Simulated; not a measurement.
# LiF (Fm-3m):V_Li-H2, thermodynamic levels from a 54-atom cell, part 2 of 2

Charge states of V_Li-H2 in LiF (Fm-3m), set against the band edges. Model: a cell of 54 host atoms with 1 Li taken out and 2 H put in.

Place-levels on PBEsol runs: charge-transition levels and formation energies with image-charge correction and potential alignment at the atomic sites; PAW set soft_1.

So far: The structure; Charge states; place-levels, PBEsol.

### 3. place-levels, PBEsol (continued)

Levels between the charges placed, in eV above the valence top:

|  | gap (eV) | (+2/+1) | (+1/0) |
| --- | --- | --- | --- |
| PBEsol | 9.06 | 0.00 | 5.71 |

Corrections by state:

| charge | moment (μB) | image terms and alignment (eV) | band filling (eV) | ε used | over the lowest of its charge, as the program ranks them, band filling apart (eV) |
| --- | --- | --- | --- | --- | --- |
| +2 | 1.0 | 0.674 | -0.536 | 9.46 | 0.000 |
| +1 | 0.0 | 0.208 | - | 9.46 | 0.000 |
| 0 | 1.0 | 0.000 | - | - | 0.000 |
| +1 | 2.0 | 0.079 | - | 9.46 | 5.853 |

The charged structures listed were also run neutral, and place-levels reads from each pair, by the potential or the spins, how wide the charge is by which they differ; that can be the carrier of either run.

| charge | rms radius (Å) | spread where it is widest against the cell (Å) | wide from (Å) | reading |
| --- | --- | --- | --- | --- |
| +2 | 3.9 | 2.60 | 1.20 | wide |
| +1 | 3.2 | 1.95 | 1.20 | wide |

The neutral runs of these pairs need not share the spin of the lowest neutral state, and very wide values only mean spread over the cell.

From the program's caveats on the states, each cut to its opening words:

- charge +2 (1 μB): it parts from the run at its places by a charge that spreads by about 2.6 Å along one vector (1.2 Å or more is wide), by its potential at epsilon 2.09, taken [...]
- charge +2 (1 μB): a band-filling correction moves a carrier to the host's band edge, which changes its energy by -0.536 eV
- charge +2 (1 μB), +1, 0 (1 μB), +1 (2 μB): its alignment with the host at atomic sites is doubtful: the cell is too small to show whether the defect's potential has decayed: take a larger one
- charge +1: it parts from the run at its places by a charge that spreads by about 2 Å along one vector (1.2 Å or more is wide), by its potential at epsilon 2.09, taken for [...]
- charge +1 (2 μB): it parts from the run at its places by a charge that spreads by about 3 Å along one vector (1.2 Å or more is wide), by its potential at epsilon 2.09, taken for [...]
- charge +1 (2 μB): its moments are held at its close (magnetization.spin_locking), by a field of 1.352 eV a Bohr magneton, and its energy and levels are of the state that this [...]

The host's formation energy from the elements is -2.957 eV per atom; it sets how far the chemical potentials can move.

Limit set by the element alone; other compounds of these elements are not counted. Chemical potentials from the elements' reference states: F 0.00 eV, Li -5.91 eV, H 0.00 eV. Formation energies (F-rich), with the Fermi level at the valence top and at the conduction bottom (gap 9.06 eV):

| charge | at valence top (eV) | at conduction bottom (eV) | correction included (eV) |
| --- | --- | --- | --- |
| +2 | -5.78 | 12.33 | 0.14 |
| +1 | -5.78 | 3.28 | 0.21 |
| 0 | -0.07 | -0.07 | 0.00 |

| Fermi level (eV) | lowest formation energy (eV) |
| --- | --- |
| 0.00 | -5.78 |
| 0.82 | -4.96 |
| 1.65 | -4.13 |
| 2.47 | -3.31 |
| 3.29 | -2.49 |
| 4.11 | -1.67 |
| 4.94 | -0.84 |
| 5.77 | -0.07 |
| 6.59 | -0.07 |
| 7.41 | -0.07 |
| 8.23 | -0.07 |
| 9.06 | -0.07 |

Limit set by the element alone; other compounds of these elements are not counted. Chemical potentials from the elements' reference states: Li 0.00 eV, F -5.91 eV, H 0.00 eV. Formation energies (Li-rich), with the Fermi level at the valence top and at the conduction bottom (gap 9.06 eV):

| charge | at valence top (eV) | at conduction bottom (eV) | correction included (eV) |
| --- | --- | --- | --- |
| +2 | 0.13 | 18.25 | 0.14 |
| +1 | 0.13 | 9.19 | 0.21 |
| 0 | 5.84 | 5.84 | 0.00 |

```json
{"Fermi level (eV)": "0.00", "lowest formation energy (eV)": "0.13"}
{"Fermi level (eV)": "0.82", "lowest formation energy (eV)": "0.96"}
{"Fermi level (eV)": "1.65", "lowest formation energy (eV)": "1.78"}
{"Fermi level (eV)": "2.47", "lowest formation energy (eV)": "2.60"}
{"Fermi level (eV)": "3.29", "lowest formation energy (eV)": "3.42"}
{"Fermi level (eV)": "4.11", "lowest formation energy (eV)": "4.25"}
{"Fermi level (eV)": "4.94", "lowest formation energy (eV)": "5.08"}
{"Fermi level (eV)": "5.77", "lowest formation energy (eV)": "5.84"}
{"Fermi level (eV)": "6.59", "lowest formation energy (eV)": "5.84"}
{"Fermi level (eV)": "7.41", "lowest formation energy (eV)": "5.84"}
{"Fermi level (eV)": "8.23", "lowest formation energy (eV)": "5.84"}
{"Fermi level (eV)": "9.06", "lowest formation energy (eV)": "5.84"}
```

### 4. Effect of the sampling

The relaxations' own energies give the levels at their sampling, for comparison.

File levels.relax_mesh.yaml:

```yaml
host:
  run: host.relax.run
states: [q0_M1.relax.run, qp1.relax.run, qp1_M2.relax.run, qp2_M1.relax.run]
chemical_potentials:
  Li:
    energy: -202.997011
    dataset: <sha256 of the dataset>
  H:
    energy: -15.609228
    dataset: "<sha256 of the dataset>"
```

Launch:

```sh
$ dft place-levels levels.relax_mesh.yaml -- --threads 4 --pin off --max-ram 7536MiB
```

What it wrote:

```text
[...]
(+1/0) 5.713 eV above the valence edge, 3.336 eV under the conduction edge
formation energy of charge +2: +0.124 eV with the Fermi level at the valence edge
formation energy of charge +1: +0.124 eV with the Fermi level at the valence edge
formation energy of charge 0: +5.837 eV with the Fermi level at the valence edge
  edges by pbesol, gap 9.049 eV; the host is sampled to repeats of 8.50 Å
[... the lines on each state left out ...]
```

Wall time 0.15 s (4 threads of Arm Neoverse V1, shared host).

Levels between neighbouring charges, in eV above the valence top:

|  | gap (eV) | (+2/+1) | (+1/0) |
| --- | --- | --- | --- |
| one point at (¼, ¼, ¼) | 9.05 | 0.00 | 5.71 |
| a 2×2×2 shifted mesh | 9.06 | 0.00 | 5.71 |

Going from one point at (¼, ¼, ¼) to a 2×2×2 shifted mesh moves the levels that carry no band-filling term by up to 0.00 eV and formation energies against the elements by up to 0.01 eV; band-filling terms, which differ between samplings, are in these energies.

### 5. Another choice

In this try the input is made faulty on purpose, to show what that does.

Another version of the file is tried.

levels.try0.yaml is levels.point.yaml with these lines changed:

```diff
-states: [q0_M1.point.run, qp1.point.run, qp1_M2.point.run, qp2_M1.point.run]
+states: [q0_M1.relax.run, qp1.point.run, qp1_M2.point.run, qp2_M1.point.run]
-  q0_M1.point.run: q0_M1.relax.run
```

Launch:

```sh
$ dft place-levels levels.try0.yaml -- --threads 4 --pin off --max-ram 7536MiB
```

What it wrote:

```text
Error: states: the states of charge +0 and +1 were not made alike: the mesh or its shifts (kpoints.further_shifts), scf.occupations
```

Run time: 0.42 s. Hardware: 4 threads of Arm Neoverse V1, shared host.

The change: a state from another k-mesh.

The command refused this file.

### 6. Results

```
gap of the host                                                          : 9.06 eV (PBEsol)
level (plus 2/plus 1)                                                    : 0.00 eV above the valence top (-0.54 eV above the valence top without the band-filling term)
level (plus 1/0)                                                         : 5.71 eV above the valence top
lowest of the charges placed, just above the valence top (0.02 eV)       : +1
lowest of the charges placed, just below the conduction bottom (0.02 eV) : 0
lowest formation energy at mid-gap of the charges run, F-rich            : -1.25 eV
lowest formation energy at mid-gap of the charges run, Li-rich           : 4.66 eV
```

What this shows: Of the charges placed (0, +1 and +2), the lowest changes at 5.71 eV (+1/0) above the valence top, in a gap of 9.06 eV. Charges below 0 were not placed, so these runs say nothing of levels that involve them. States placed: +2 at 1 μB; +1 at 0 μB and 2 μB; 0 at 1 μB. Other spin states or structures, where not listed, weren't placed. The program finds carriers beyond a band edge of the host and adds a band-filling term at charge +2 (-0.54 eV); steps to such a charge show no bound level, and a defect level inside a band would be read the same way. H is taken at its element; compounds, which aren't counted here, bound the chemical potentials and would shift these formation energies. The lowest formation energy (F-rich) is negative across the gap, so the defect would form by itself: these chemical potentials lie beyond what competing compounds allow, or the host is unstable against it. Going from one point at (¼, ¼, ¼) to a 2×2×2 shifted mesh moves the levels that carry no band-filling term by up to 0.00 eV and formation energies against the elements by up to 0.01 eV; band-filling terms, which differ between samplings, are in these energies. The program doubts the alignment of potentials for at least one state, a sign that the cell is small. What this leaves open: the images are only 8.5 Å apart; PBEsol makes the gap too small and tends to spread out bound carriers; where a gas molecule sets a chemical potential or the host's formation energy, its binding is uncorrected.

[Logs are printed without paths, hosts, clocks, repeated set-up lines and the standing remarks that a program may print on its own settings, such as how far it seeks lower states.]

[Hosts, paths, dates, database ids (printed as entryN), source tags and the programs' standing remarks are cut or masked in the printed files.]

[Where a table of states has a column of steps, it counts the stored structures, which are thinned; the runs took as many ionic steps or more.]

[A defect's name tells the site on which it was built; relaxed atoms can leave that site.]

[For some hosts the program warned that the k-mesh of the response run may be too coarse for force constants and the static dielectric constant; such warnings are not shown here.]
